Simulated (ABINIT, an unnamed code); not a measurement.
# Rb3Sb (Fm-3m): G0W0 on several meshes in ABINIT, part 2 of 2

How does the mesh move the gap of Rb3Sb (Fm-3m)?

ABINIT 10.8.3; LDA and many-body steps on it, plane waves. Known limits of the many-body steps: not at the basis limit; screening runs away on this mesh; no spin-orbit coupling; coarse k mesh.

So far. Step 4 (2×2×2): The gap on the mesh goes from 0.27 eV to 0.90 eV, a correction of +0.62 eV. Step 5 (Empty states on the mesh, 4×4×4 mesh, 154 bands): On this mesh the gap is 0.274 eV.

### 7. 4×4×4

This step: G0W0 on LDA, plane waves, norm-conserving pseudopotentials.

run.abi

```
acell 3*1.0 Angstrom
rprim 
  -0.000000000000 4.431586290100 4.431586290100
  4.431586290100 -0.000000000000 4.431586290100
  4.431586290100 4.431586290100 -0.000000000000
ntypat 2
znucl 37 51
natom 4
typat 1 1 1 2
xred 
  0.000000000000 -0.000000000000 0.000000000000
  0.750000000000 0.750000000000 0.750000000000
  0.250000000000 0.250000000000 0.250000000000
  0.500000000000 0.500000000000 0.500000000000
pp_dirpath "pseudos"
pseudos "Rb.upf, Sb.upf"
ecut 40
ngkpt 4 4 4
nshiftk 1
shiftk 0 0 0
kptopt 1
chksymbreak 0
istwfk *1
occopt 1
irdwfk 1
optdriver 4
nband 140
gwcalctyp 0
ecutsigx 40
symsigma 1
nkptgw 2
kptgw 
  0.5000000000 0.5000000000 0.0000000000
  0.0000000000 0.0000000000 0.0000000000
bdgw 
  24 27
  23 28
ecuteps 4.2
irdscr 1
ppmodel 1
indata_prefix "in"
outdata_prefix "out"
tmpdata_prefix "tmp"
```

The run is started by

```
$ OMP_NUM_THREADS=1 mpirun -n 4 abinit run.abi > log
```

Numbers of over 12 decimals in the logs are rounded to 6 here.

What it wrote:

```text
.Version 10.8.3 of ABINIT. v10.8.2 released Aug 2026.

 Symmetries : space group Fm -3 m (#225); Bravais cF (face-center cubic)
[... echo of the input left out ...]
== DATASET  1 ==================================================================
-   mpi_nproc: 4, omp_nthreads: 1 (-1 if OMP is not activated)

--- !DatasetInfo
iteration_state: {dtset: 1, }
dimensions: {natom: 4, nkpt: 8, mband: 140, nsppol: 1, nspinor: 1, nspden: 1, mpw: 14232, }
cutoff_energies: {ecut:  40.0, pawecutdg:  -1.0, }
electrons: {nelect:   5.00000000E+01, charge:   0.00000000E+00, occopt:   1.00000000E+00, tsmear:   1.00000000E-02, }

 SIGMA: Calculation of the GW corrections

 Based on a program developped by R.W. Godby, V. Olevano, G. Onida, and L. Reining.
 Incorporated in ABINIT by V. Olevano, G.-M. Rignanese, and M. Torrent.
.Using double precision arithmetic ; gwpc =  8

[... cell and pseudopotentials left out ...]
--------------------------------------------------------------------------------

 ==== K-mesh for the wavefunctions ====
 Number of points in the irreducible wedge :     8
[... list of points left out ...]
 Together with 48 symmetry operations and time-reversal symmetry
 yields    64 points in the full Brillouin Zone.

 ==== Q-mesh for screening function ====
 Number of points in the irreducible wedge :     8
[... list of points left out ...]
 Together with 48 symmetry operations and time-reversal symmetry
 yields    64 points in the full Brillouin Zone.

 vcoul_init : cutoff-mode = AUXILIARY_FUNCTION
 q-points for optical limit:   1
     1)      0.000010    0.000020    0.000030
 setmesh: FFT mesh size selected  =    72x   72x   72
          total number of points  =       373248

 Number of electrons calculated from density =   50.0000; Expected =   50.0000
[...]
number of omega for Sigma on real axis              0
 max omega for Sigma on real axis  [eV]           0.00
 zcut for avoiding poles [eV]                     0.10

 EPSILON^-1 parameters (SCR file):
 dimension of the eps^-1 matrix on file            531
 dimension of the eps^-1 matrix used               531
 number of plane-waves for wavefunctions         14211
 number of bands                                   140
 number of q-points in IBZ                           8
 number of frequencies                               2
 number of real frequencies                          1
 number of imag frequencies                          1

 matrix elements of self-energy operator (all in [eV])

 Perturbative Calculation

--- !SelfEnergy_ee
iteration_state: {dtset: 1, }
kpoint     : [   0.500,    0.500,    0.000, ]
spin       : 1
KS_gap     :    1.338
QP_gap     :    1.916
Delta_QP_KS:    0.578
data: !SigmaeeData |
     Band     E0 <VxcDFT>   SigX SigC(E0)      Z dSigC/dE  Sig(E)    E-E0       E
       24   2.139 -10.359 -11.837   1.247   0.752  -0.330 -10.532  -0.173   1.966
       25   2.139 -10.359 -11.837   1.247   0.752  -0.330 -10.532  -0.173   1.966
       26   3.477  -7.564  -3.794  -3.256   0.787  -0.270  -7.159   0.405   3.882
[...]
--- !SelfEnergy_ee
iteration_state: {dtset: 1, }
kpoint     : [   0.000,    0.000,    0.000, ]
spin       : 1
KS_gap     :    0.440
QP_gap     :    1.023
Delta_QP_KS:    0.583
data: !SigmaeeData |
     Band     E0 <VxcDFT>   SigX SigC(E0)      Z dSigC/dE  Sig(E)    E-E0       E
[...]
27   4.308  -7.577  -3.462  -3.446   0.789  -0.268  -7.049   0.527   4.835
       28   4.308  -7.577  -3.462  -3.446   0.789  -0.268  -7.049   0.527   4.835

== END DATASET(S) ==============================================================
================================================================================

 -outvars: echo values of variables after computation  --------
           etotal      0.0000000000E+00
            nband         140
             nkpt           8
          spgroup         225
 [... the other variables as echoed above ...]

 Calculation completed.
```

Numbers from this step:

```
G0W0 gap on the points computed              : 0.8830 eV
starting gap on the mesh                     : 0.2743 eV
k of the valence top                         : 0.5, 0.5, 0
k of the conduction bottom                   : 0, 0, 0
Z at the valence top                         : 0.752
Z at the conduction bottom                   : 0.789
least direct G0W0 gap on the computed points : 1.023 eV
```

Against G0W0 in ABINIT (2×2×2 mesh, 140 bands, screening to 114.3 eV, Godby-Needs plasmon pole), the gap moves by −0.016 eV.

### 8. Side by side

| run | mesh | bands | screening cutoff (eV) | DFT gap (eV) | gap on the mesh (eV) | direct (eV) | ε∞ used |
| --- | --- | --- | --- | --- | --- | --- | --- |
| 2×2×2 | 2×2×2 | 140 | 114.3 | 0.274 | 0.899 | 1.050 | 114.28 |
| 4×4×4 | 4×4×4 | 140 | 114.3 | 0.274 | 0.883 | 1.023 | 21.30 |

### 9. Results

```
2×2×2        : 0.899 eV
4×4×4        : 0.883 eV
known limits : not at the basis limit; screening runs away on this mesh; no spin-orbit coupling; coarse k mesh
```

4×4×4: −0.016 eV against 2×2×2. Bands and cutoff are finite, so the gap is not at the basis limit. The miss can reach some tenths of an eV and take either sign; the mesh is an error of its own. In the G0W0 runs levels were corrected at 2 k points alone, so a gap called «on the mesh» is the least over those, and an edge elsewhere would be missed. The 2×2×2 mesh is coarse for this cell, which bears on the long-range parts of exchange and screening. For the LDA start: On this mesh the RPA ε∞ passes 90, more than nearly any semiconductor shows; a coarse mesh does this where one point with a narrow direct gap carries much weight. The screening is then too strong, and the G0W0 gap should not be taken as the material's. The many-body steps are scalar-relativistic: spin-orbit coupling is not in them.

[Paths, hosts, dates, memory and timing lines, banners, echoed tables and standing remarks are left out of the program output.]

[Logs are printed without paths, hosts, clocks, repeated set-up lines and the standing remarks that a program may print on its own settings, such as how far it seeks lower states.]

[Runs of the session that timed out or met a known fault of the program may be left out.]

[Hosts, paths, dates, database ids (printed as entryN), source tags and the programs' standing remarks are cut or masked in the printed files.]

[G0W0 gaps are taken among the corrected bands and points alone; a level outside them can change the order at an edge.]

[Where the unnamed code stands beside ABINIT at settings called matched, ABINIT's density can come from a denser mesh and the files from another edition; pairs whose starting gaps differed by over 0.03 eV were left out, so agreement reads better than it is.]
